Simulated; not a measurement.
# The vacancy V_Zn in ZnSe (F-43m) at charge 0

Aim: the structure, spin and electronic states of V_Zn in ZnSe (F-43m) with charge 0. The model is a cell of 54 host atoms with 1 Zn taken out.

Main program and level: unnamed code; plane-wave PAW DFT, r2SCAN and PBEsol; relaxation and single points of a defect supercell.

This is a report of a sequence of runs, with most program output left out.

### Step 1. Set-up

The cell holds 53 atoms: 26 Zn and 27 Se. Cell: a = 12.017 Å, b = 12.017 Å, c = 12.017 Å, α = 60.0°, β = 60.0°, γ = 60.0°. It derives from ZnSe (space group F-43m). Nearest the centre at fractional (0.333, 0.667, 0.667): Se30 at 2.45 Å, Se34 at 2.45 Å, Se35 at 2.45 Å, Se18 at 2.45 Å, Zn50 at 4.01 Å, Zn46 at 4.01 Å, Zn52 at 4.01 Å, Zn29 at 4.01 Å.

Known beforehand: the electronic dielectric constant, 7.48, and the static one, 10.54, computed on the host (DFPT, PBEsol, on the r2SCAN cell), and a cell off the functional's own equilibrium shifts the ionic part.

The cell's shortest repeat is 12.0 Å.

The run is spin-polarised, with the moment locked to 2 μB.

### Step 2. Relaxing the atoms, r2SCAN

Each atom starts 0.05 Å or so off its site in a random direction: a symmetric start keeps its symmetry, and would miss off-centre moves and Jahn–Teller distortions. Forces are taken at one point at (¼, ¼, ¼). The moment is locked at 2 μB to get this spin state; other moments, where tried, are runs of their own.

Contents of q0_M2.relax/input.yaml:

```yaml
crystal:
  lattice:
    - [0.0, 8.4973275, 8.4973275]
    - [8.4973275, 0.0, 8.4973275]
    - [8.4973275, 8.4973275, 0.0]
  atoms:
    - { symbol: Zn, position: [0.0, 0.0, 0.0] }
    - { symbol: Se, position: [0.08333333, 0.08333333, 0.08333333] }
    - { symbol: Zn, position: [0.0, 0.0, 0.33333333] }
    - { symbol: Se, position: [0.08333333, 0.08333333, 0.41666667] }
    - { symbol: Zn, position: [0.0, 0.0, 0.66666667] }
    - { symbol: Se, position: [0.08333333, 0.08333333, 0.75] }
    - { symbol: Zn, position: [0.0, 0.33333333, 0.0] }
    - { symbol: Se, position: [0.08333333, 0.41666667, 0.08333333] }
    - { symbol: Zn, position: [0.0, 0.33333333, 0.33333333] }
    - { symbol: Se, position: [0.08333333, 0.41666667, 0.41666667] }
    - { symbol: Zn, position: [0.0, 0.33333333, 0.66666667] }
    - { symbol: Se, position: [0.08333333, 0.41666667, 0.75] }
    - { symbol: Zn, position: [0.0, 0.66666667, 0.0] }
    - { symbol: Se, position: [0.08333333, 0.75, 0.08333333] }
    - { symbol: Zn, position: [0.0, 0.66666667, 0.33333333] }
    - { symbol: Se, position: [0.08333333, 0.75, 0.41666667] }
    - { symbol: Zn, position: [0.0, 0.66666667, 0.66666667] }
    - { symbol: Se, position: [0.08333333, 0.75, 0.75] }
    - { symbol: Zn, position: [0.33333333, 0.0, 0.0] }
    - { symbol: Se, position: [0.41666667, 0.08333333, 0.08333333] }
    - { symbol: Zn, position: [0.33333333, 0.0, 0.33333333] }
    - { symbol: Se, position: [0.41666667, 0.08333333, 0.41666667] }
    - { symbol: Zn, position: [0.33333333, 0.0, 0.66666667] }
    - { symbol: Se, position: [0.41666667, 0.08333333, 0.75] }
    - { symbol: Zn, position: [0.33333333, 0.33333333, 0.0] }
    - { symbol: Se, position: [0.41666667, 0.41666667, 0.08333333] }
    - { symbol: Zn, position: [0.33333333, 0.33333333, 0.33333333] }
    - { symbol: Se, position: [0.41666667, 0.41666667, 0.41666667] }
    - { symbol: Zn, position: [0.33333333, 0.33333333, 0.66666667] }
    - { symbol: Se, position: [0.41666667, 0.41666667, 0.75] }
    - { symbol: Zn, position: [0.33333333, 0.66666667, 0.0] }
    - { symbol: Se, position: [0.41666667, 0.75, 0.08333333] }
    - { symbol: Zn, position: [0.33333333, 0.66666667, 0.33333333] }
    - { symbol: Se, position: [0.41666667, 0.75, 0.41666667] }
    - { symbol: Se, position: [0.41666667, 0.75, 0.75] }
    - { symbol: Zn, position: [0.66666667, 0.0, 0.0] }
    - { symbol: Se, position: [0.75, 0.08333333, 0.08333333] }
    - { symbol: Zn, position: [0.66666667, 0.0, 0.33333333] }
    - { symbol: Se, position: [0.75, 0.08333333, 0.41666667] }
    - { symbol: Zn, position: [0.66666667, 0.0, 0.66666667] }
    - { symbol: Se, position: [0.75, 0.08333333, 0.75] }
    - { symbol: Zn, position: [0.66666667, 0.33333333, 0.0] }
    - { symbol: Se, position: [0.75, 0.41666667, 0.08333333] }
    - { symbol: Zn, position: [0.66666667, 0.33333333, 0.33333333] }
    - { symbol: Se, position: [0.75, 0.41666667, 0.41666667] }
    - { symbol: Zn, position: [0.66666667, 0.33333333, 0.66666667] }
    - { symbol: Se, position: [0.75, 0.41666667, 0.75] }
    - { symbol: Zn, position: [0.66666667, 0.66666667, 0.0] }
    - { symbol: Se, position: [0.75, 0.75, 0.08333333] }
    - { symbol: Zn, position: [0.66666667, 0.66666667, 0.33333333] }
    - { symbol: Se, position: [0.75, 0.75, 0.41666667] }
    - { symbol: Zn, position: [0.66666667, 0.66666667, 0.66666667] }
    - { symbol: Se, position: [0.75, 0.75, 0.75] }
  host:
    repeats: [3, 3, 3]
    atoms:
      - { symbol: Zn, position: [0.0, 0.0, 0.0] }
      - { symbol: Se, position: [0.25, 0.25, 0.25] }
basis:
  ecutwfc: 500
  xc_grid: 2
hamiltonian:
  xc: r2scan
  pseudopotentials: { kind: paw, paw: { folder: soft_1 } }
kpoints:
  mp_grid: { grid: [1, 1, 1], shift: [0.25, 0.25, 0.25] }
magnetization:
  spin_polarized: true
  initial_magnetization: 2
  spin_locking: { lock_magnetization: hard }
scf:
  occupations: { method: fixed }
  max_iter: 100
output:
  forces: true
  charged_corrections:
    epsilon: 7.48
    static_epsilon: 10.54
    defect_position: [0.333333, 0.666667, 0.666667]
relax:
  f_tol: 0.02
  max_steps: 80
  random_displacement: { amplitude: 0.05, seed: 4560 }
checkpoint:
  write: "../q0_M2.relax.run"
  compress: false
  write_wavefunctions: true
  write_every: 100000
```

The run is started by

```console
$ dft run input.yaml --threads 6 --pin off --max-ram 37683MiB --backend cuda --events-out ev --progress --plain --runs-dir out
```

Wall time 23 s (1 × NVIDIA H100 80GB HBM3 with 6 threads of AMD EPYC 7R13 (Zen 3), shared host); peak memory 3.3 GiB; 43 s of CPU time.

Step by step:

| step | energy less that of the first step (eV) | largest force component (eV/Å) |
| --- | --- | --- |
| 1 | 0.0000 | 0.7976 |
| 2 | -0.5094 | 0.3597 |
| 3 | -0.5796 | 0.1846 |
| 4 | -0.6130 | 0.0494 |
| 5 | -0.6137 | 0.0530 |
| 6 | -0.6166 | 0.0073 |

The atoms that moved most (Å, from the sites as typed, ahead of the random displacement, the mean shift of all atoms taken out):

| atom | dx | dy | dz | length |
| --- | --- | --- | --- | --- |
| Se35 | -0.139 | -0.138 | -0.139 | 0.241 |
| Zn23 | -0.072 | 0.088 | -0.071 | 0.134 |
| Zn31 | -0.071 | -0.071 | 0.088 | 0.134 |
| Zn52 | 0.087 | -0.071 | -0.072 | 0.133 |
| Zn33 | 0.018 | 0.018 | 0.039 | 0.046 |
| Zn29 | 0.017 | 0.038 | 0.018 | 0.046 |
| Zn17 | 0.038 | 0.018 | 0.018 | 0.045 |
| Zn21 | -0.007 | 0.040 | -0.012 | 0.042 |

The largest force component ends at 0.0073 eV/Å, within the tolerance of 0.02 eV/Å. The energy fell by 0.62 eV, counted from the randomly displaced start.

Neighbours of the ideal centre at the end:

| atom | distance (Å) |
| --- | --- |
| Se35 | 2.216 |
| Se34 | 2.447 |
| Se18 | 2.450 |
| Se30 | 2.454 |
| Zn23 | 3.906 |
| Zn52 | 3.909 |
| Zn31 | 3.910 |
| Zn21 | 3.966 |
| Zn5 | 3.968 |
| Zn50 | 3.970 |
| Zn13 | 3.971 |
| Zn46 | 3.973 |
| Zn25 | 3.973 |
| Zn33 | 3.977 |
| Zn17 | 3.977 |
| Zn29 | 3.980 |

### Step 3. Single point on the relaxed structure

Defect states can disperse in a cell of this size, so the energy is taken again at a 2×2×2 shifted mesh, on the relaxed structure. This run also reports how far each state near the gap is spread, and the spin density at the nuclei.

The sampling is now a 2×2×2 shifted mesh.

Contents of q0_M2.point/input.yaml:

```yaml
crystal:
  checkpoint: "../q0_M2.relax.run"
  host: checkpoint
basis:
  ecutwfc: 500
  xc_grid: 2
hamiltonian:
  xc: r2scan
  pseudopotentials: { kind: paw, paw: { folder: soft_1 } }
kpoints:
  mp_grid: { grid: [2, 2, 2], shift: [0.5, 0.5, 0.5] }
magnetization:
  spin_polarized: true
  initial_magnetization: 2
  spin_locking: { lock_magnetization: hard }
scf:
  occupations: { method: fermi_dirac, width: 0.01 }
  max_iter: 100
output:
  forces: true
  eigenvalues: true
  charged_corrections:
    epsilon: 7.48
    static_epsilon: 10.54
    defect_position: [0.333333, 0.666667, 0.666667]
  eigenstates: { localisation: true }
  populations: true
  efg: {}
  band_densities: [{ bands: [v1, v1] }, { bands: [c1, c1] }]
  write_density: true
  write_potential: true
  volumetric_format: npy
checkpoint:
  read: "../q0_M2.relax.run"
  write: "../q0_M2.point.run"
  compress: false
  write_wavefunctions: false
  write_every: 100000
```

Run time: 35 s. Hardware: 1 × NVIDIA H100 80GB HBM3 with 6 threads; peak memory 3.8 GiB; 2.6 min of CPU time.

Under r2SCAN at a 2×2×2 shifted mesh the largest force component on this structure is 0.25 eV/Å, so it isn't at rest in these settings.

From eigenstates.tsv, first k-point; energies on the run's zero. The participation number counts the atoms that a state is spread over, of 53; bands count from 0.

| spin | band | energy (eV) | occupation | participation | largest share on | share |
| --- | --- | --- | --- | --- | --- | --- |
| down | 365 | 5.390 | 1.00 | 35.3 | Se18 | 0.05 |
| down | 366 | 5.515 | 1.00 | 32.7 | Se8 | 0.07 |
| down | 367 | 5.515 | 1.00 | 32.7 | Se45 | 0.07 |
| down | 368 | 5.630 | 1.00 | 7.7 | Se35 | 0.32 |
| down | 369 | 5.780 | 0.99 | 25.0 | Se34 | 0.13 |
| down | 370 | 5.781 | 0.99 | 25.0 | Se18 | 0.10 |
| down | 371 | 6.161 | 0.00 | 11.8 | Se34 | 0.23 |
| down | 372 | 6.162 | 0.00 | 11.7 | Se30 | 0.22 |
| down | 373 | 8.526 | 0.00 | 51.0 | Zn3 | 0.03 |
| down | 374 | 9.204 | 0.00 | 46.6 | Zn19 | 0.03 |
| down | 375 | 9.411 | 0.00 | 40.7 | Zn36 | 0.06 |
| up | 367 | 5.431 | 1.00 | 28.8 | Se30 | 0.09 |
| up | 368 | 5.431 | 1.00 | 28.8 | Se34 | 0.08 |
| up | 369 | 5.595 | 1.00 | 25.4 | Se34 | 0.11 |
| up | 370 | 5.595 | 1.00 | 25.4 | Se30 | 0.13 |
| up | 371 | 5.970 | 1.00 | 37.0 | Se34 | 0.06 |
| up | 372 | 5.970 | 1.00 | 37.0 | Se30 | 0.07 |
| up | 373 | 8.501 | 0.00 | 51.1 | Zn3 | 0.03 |
| up | 374 | 9.192 | 0.00 | 46.6 | Zn19 | 0.03 |
| up | 375 | 9.391 | 0.00 | 40.8 | Zn36 | 0.06 |
| up | 376 | 9.601 | 0.00 | 46.9 | Zn48 | 0.04 |
| up | 377 | 9.602 | 0.00 | 46.9 | Zn40 | 0.04 |

Under r2SCAN at the first k-point of a 2×2×2 shifted mesh, the highest filled state is spin up, spread over 37 of 53 atoms, and the lowest empty one, 0.19 eV above it, is spin down, spread over 12 of 53 atoms.

Löwdin populations of the atoms near the centre, and their excess over far atoms of the same element, which can also hold differences between inequivalent host sites (the log counts sites from 0):

| atom | distance from the centre (Å) | electrons | excess |
| --- | --- | --- | --- |
| Se35 | 2.22 | 16.912 | -0.168 |
| Se34 | 2.45 | 16.920 | -0.161 |
| Se18 | 2.45 | 16.919 | -0.161 |
| Se30 | 2.45 | 16.919 | -0.161 |
| Zn23 | 3.91 | 10.716 | 0.009 |
| Zn52 | 3.91 | 10.716 | 0.009 |
| Zn31 | 3.91 | 10.716 | 0.009 |
| Zn21 | 3.97 | 10.708 | 0.000 |

The largest moments in the atoms' spheres: Se30 0.17, Se18 0.17, Se34 0.17, Se35 0.13, Se41 0.06, Se20 0.06 μB.

Isotropic hyperfine couplings from the contact spin densities (Fermi contact term with core polarisation, no dipolar part), the largest:

| atom | isotope | distance from the centre (Å) | contact spin density (e/Å³) | A (MHz) |
| --- | --- | --- | --- | --- |
| Se35 | 77Se | 2.22 | 1.16 | 73.4 |
| Se30 | 77Se | 2.45 | 0.961 | 60.9 |
| Se18 | 77Se | 2.45 | 0.960 | 60.9 |
| Se34 | 77Se | 2.45 | 0.959 | 60.9 |
| Se41 | 77Se | 6.17 | 0.209 | 13.2 |
| Se20 | 77Se | 6.17 | 0.208 | 13.2 |
| Se49 | 77Se | 6.17 | 0.208 | 13.2 |
| Se53 | 77Se | 6.15 | 0.173 | 11.0 |
| Se24 | 77Se | 6.15 | 0.173 | 11.0 |
| Se32 | 77Se | 6.15 | 0.172 | 10.9 |

Spin density in the ac plane at fractional y = 0.667, through the centre, with atoms of Zn within 0.45 Å of it.

Values in units of 1e-2 e/Å³, 13 rows by 16 columns, each cell a mean:
```
 0.9  0.1  0.0  0.0  0.1  1.2  0.2  0.0  0.0  0.0  0.3  0.2  0.0  0.0  0.0  0.0
 0.4  0.1  0.2  0.0  0.0  0.1  0.3  0.3  0.1  0.0  0.1  0.1  0.1  0.0  0.0  0.2
 0.7  0.8  2.8  1.0  0.1  1.2  1.9  0.9  0.5  0.0  0.1  0.5  0.6  0.5  0.0  0.1
 0.3  0.3  3.2  2.4  0.3  0.5  3.1  2.2  0.4  0.1  0.6  0.2  0.5  0.5  0.1  0.3
 1.5  0.1  0.3  0.6  0.2  0.0  0.3  0.6  0.2  0.1  1.5  0.4  0.1  0.1  0.0  0.5
 0.0  0.0  0.0  0.0  0.1  0.8  1.3  0.5  0.0  0.0  0.0  0.0  0.0  0.0  0.0  0.0
 0.1  0.1  0.1  0.0  0.0  0.9  3.9  2.9  0.4  0.0  0.0  0.1  0.1  0.1  0.0  0.0
 0.0  0.1  0.1  0.1  0.1  0.1  0.4  0.9  0.3  0.0  0.2  0.1  0.1  0.2  0.0  0.0
 0.3  0.0  0.0  0.0  0.2  2.1  0.2  0.6  0.6  0.0  1.9  0.7  0.0  0.0  0.0  0.2
 0.0  0.0  0.0  0.0  0.0  0.1  0.0  0.0  0.1  0.0 -0.1  0.1  0.0  0.0  0.0  0.0
 0.1  0.1  0.0  0.0  0.0  0.2  0.5  0.4  0.1  0.0  0.2  0.6  0.5  0.1  0.0  0.0
 0.0  0.1  0.1  0.0  0.0  0.1  0.6  0.6  0.2  0.0  0.0  0.3  0.6  0.6  0.1  0.0
 1.0  0.1  0.1  0.1  0.1  1.0  0.2  0.5  0.2  0.0  0.8  0.1  0.2  0.6  0.1  0.7
```
Columns run along a (12.0 Å), rows up along c (12.0 Å). Atoms in or near the plane, at fractional coordinates: Zn at (0.00, 0.00), Zn at (0.00, 0.33), Zn at (0.00, 0.67), Zn at (0.34, 0.99), Zn at (0.34, 0.33), Zn at (0.67, 0.00), Zn at (0.66, 0.34), Zn at (0.65, 0.67).

Valence density in the ac plane at fractional y = 0.667, through the centre, with atoms of Zn within 0.45 Å of it. It is the smooth field of the valence electrons, not physical close to the nuclei.

Values in e/Å³, 13 rows by 16 columns, each cell a mean:
```
 8  1  0  0  0 10  3  0  0  0  4  4  0  0  0  1
 0  0  0  0  0  0  0  0  0  0  0  0  0  0  0  0
 0  1  0  0  0  0  1  1  0  0  0  0  1  0  0  0
 3  0  0  0  0  0  0  1  0  1  6  1  0  0  0  4
12  1  0  0  0  0  0  0  0  1 12  3  0  0  0  5
 0  0  0  0  0  0  0  0  0  0  0  0  0  0  0  0
 0  1  0  0  0  0  0  0  0  0  0  0  1  0  0  0
 1  1  1  0  1  1  0  1  0  0  1  0  1  0  0  1
13  0  0  0  2 18  2  0  0  1 16  5  0  0  0  7
 2  0  0  0  0  1  1  0  0  0  1  1  0  0  0  0
 0  0  0  0  0  0  0  0  0  0  0  0  0  0  0  0
 0  1  1  0  0  0  1  1  0  0  0  0  1  0  0  0
 8  0  0  0  1  8  1  0  0  1 12  3  0  0  0  6
```
Columns run along a (12.0 Å), rows up along c (12.0 Å). Atoms in or near the plane, at fractional coordinates: Zn at (0.00, 0.00), Zn at (0.00, 0.33), Zn at (0.00, 0.67), Zn at (0.34, 0.99), Zn at (0.34, 0.33), Zn at (0.67, 0.00), Zn at (0.66, 0.34), Zn at (0.65, 0.67).

Electrostatic potential energy in the ac plane at fractional y = 0.667, through the centre, with atoms of Zn within 0.45 Å of it. With pseudopotentials it is smooth inside the atoms' cores, unlike the true potential.

Values in eV, 13 rows by 16 columns, each cell a mean:
```
-39  -9   9  10  -2 -39 -28   7  10   6 -24 -33   3  10   9 -11
  5   5   9  11  10   6   2   8  10  10   8   4   6  10  11  10
  6  -5   1  10  12   8  -6  -2   8   7   8   2  -6   4   8   8
-18   1   0   9  12  11   3  -5   4 -17 -34  -4   0   2   1 -31
-48  -7   9  11  12  12  11  10   9  -3 -43 -30   6   9   7 -25
 -1   3   9  11  12  11  11  11  11  10   5   0   7  10  11   8
  6  -2   4  10  10   9   0   2   9  10   9   3  -2   7  10  10
 -2  -2  -3   6  -7  -8   1  -5   4  -3 -13   1  -4   0   3 -12
-47  -3   8   8 -20 -53 -19   7   8  -7 -51 -32   5   8   4 -39
-18  -3   9  10   7 -13 -12   7  10   9  -5 -15   5  10  10   2
  7   2   8  11  10   8   3   6  10  10   9   5   4   9  10  10
  5  -5  -4   7   6   6  -2  -7   5   4   2   3  -7   1   7   2
-34   1   4   6 -19 -38  -5   4   6 -10 -46 -19   4   5   2 -38
```
Columns run along a (12.0 Å; values clipped at the 3rd and 97th percentile), rows up along c (12.0 Å). Atoms in or near the plane, at fractional coordinates: Zn at (0.00, 0.00), Zn at (0.00, 0.33), Zn at (0.00, 0.67), Zn at (0.34, 0.99), Zn at (0.34, 0.33), Zn at (0.67, 0.00), Zn at (0.66, 0.34), Zn at (0.65, 0.67).

### Step 4. Single point on the relaxed structure, PBEsol

PBEsol on the same structure is run to see how far the result rests on the functional, though not on the errors that semilocal functionals share.

Contents of q0_M2.pbesol/input.yaml:

```yaml
crystal:
  checkpoint: "../q0_M2.relax.run"
  host: checkpoint
basis:
  ecutwfc: 420
  xc_grid: 2
hamiltonian:
  xc: pbesol
  pseudopotentials: { kind: paw, paw: { folder: soft_1 }, xc_functional: pbe }
kpoints:
  mp_grid: { grid: [2, 2, 2], shift: [0.5, 0.5, 0.5] }
magnetization:
  spin_polarized: true
  initial_magnetization: 2
  spin_locking: { lock_magnetization: hard }
scf:
  occupations: { method: fermi_dirac, width: 0.01 }
  max_iter: 100
output:
  forces: true
  eigenvalues: true
  charged_corrections:
    epsilon: 7.48
    static_epsilon: 10.54
    defect_position: [0.333333, 0.666667, 0.666667]
checkpoint:
  write: "../q0_M2.pbesol.run"
  compress: false
  write_wavefunctions: false
  write_every: 100000
```

Run time: 8.1 s. Hardware: 1 × NVIDIA H100 80GB HBM3 with 6 threads; peak memory 1.6 GiB; 19 s of CPU time.

Under PBEsol at a 2×2×2 shifted mesh the largest force component on this structure is 0.21 eV/Å, so it isn't at rest in these settings.

The largest moments in the atoms' spheres: Se30 0.15, Se18 0.15, Se34 0.15, Se35 0.12, Se41 0.06, Se20 0.06 μB.

From the caveats of place-levels on the r2SCAN run of this state at a 2×2×2 shifted mesh, each cut to its opening words:

- charge 0 (2 μB): its alignment with the host at atomic sites is doubtful: the mean over the far sites moves by -0.1442 eV from their farther parts to their nearer, more than [...]
- charge 0 (2 μB): its moments are held at its close (magnetization.spin_locking), by a field of 0.044 eV a Bohr magneton, and its energy and levels are of the state that this [...]
- charge 0 (2 μB): flagged: stability check not made

### Step 5. Outcome

```json
{
  "charge": "0",
  "total moment": "2.00 μB, locked in the input",
  "energy over the lowest state of this charge, uncorrected": "0.04 eV",
  "energy gained in the first finished relaxation of this state as set up": "0.62 eV, from the randomly displaced start",
  "largest displacement from the ideal sites (r2SCAN)": "0.24 Å",
  "atoms nearest to the centre (r2SCAN)": "Se 2.22, Se 2.45, Se 2.45, Se 2.45, Zn 3.91, Zn 3.91, Zn 3.91, Zn 3.97, Zn 3.97 Å",
  "highest filled state at the first k-point": "spin up, spread over 37 of 53 atoms",
  "lowest empty state at the first k-point": "0.19 eV above it, spin down, spread over 12 of 53 atoms",
  "largest moment in an atom's sphere": "0.15 μB on Se30; 2 others come within a tenth of that"
}
```

At charge 0 the cell relaxes by 0.62 eV from its start (a figure that depends in part on that start) in its first finished relaxation; after the last one (r2SCAN) atoms stand up to 0.24 Å from the ideal sites; at the first k-point the highest filled state is spread over 37 of 53 atoms and the lowest empty one lies 0.19 eV above it. place-levels (r2SCAN) holds charge 0 at 0 μB (lowest) and 2 μB (0.04 eV over the lowest), and puts (+1/0) at -0.04 eV (with band filling) and (0/−1) at 0.15 eV above the valence top, with a gap of 1.86 eV. Another run of this charge, with another spin or start, lies 0.04 eV lower under r2SCAN at a 2×2×2 shifted mesh, a margin that sampling or further relaxation can turn. The energy fell by 0.617 eV from the randomly displaced start; against the sites as typed, Se35 ends farthest off, by 0.24 Å, once the mean shift is taken out. Under r2SCAN at a 2×2×2 shifted mesh the largest force component on this structure is 0.25 eV/Å, so it isn't at rest in these settings. Under r2SCAN the spin or a carrier reads as spread out; as far as it is, those hyperfine couplings shrink as the cell grows and aren't those of a centre alone. What this leaves open: r2SCAN makes the gap too small and tends to spread out bound carriers; force components of up to 0.25 eV/Å remain in a run at the final settings.

[Logs are printed without paths, hosts, clocks, repeated set-up lines and the standing remarks that a program may print on its own settings, such as how far it seeks lower states.]

[Hosts, paths, dates, database ids (printed as entryN), source tags and the programs' standing remarks are cut or masked in the printed files.]

[A defect's name tells the site on which it was built; relaxed atoms can leave that site.]

[For some hosts the program warned that the k-mesh of the response run may be too coarse for force constants and the static dielectric constant; such warnings are not shown here.]
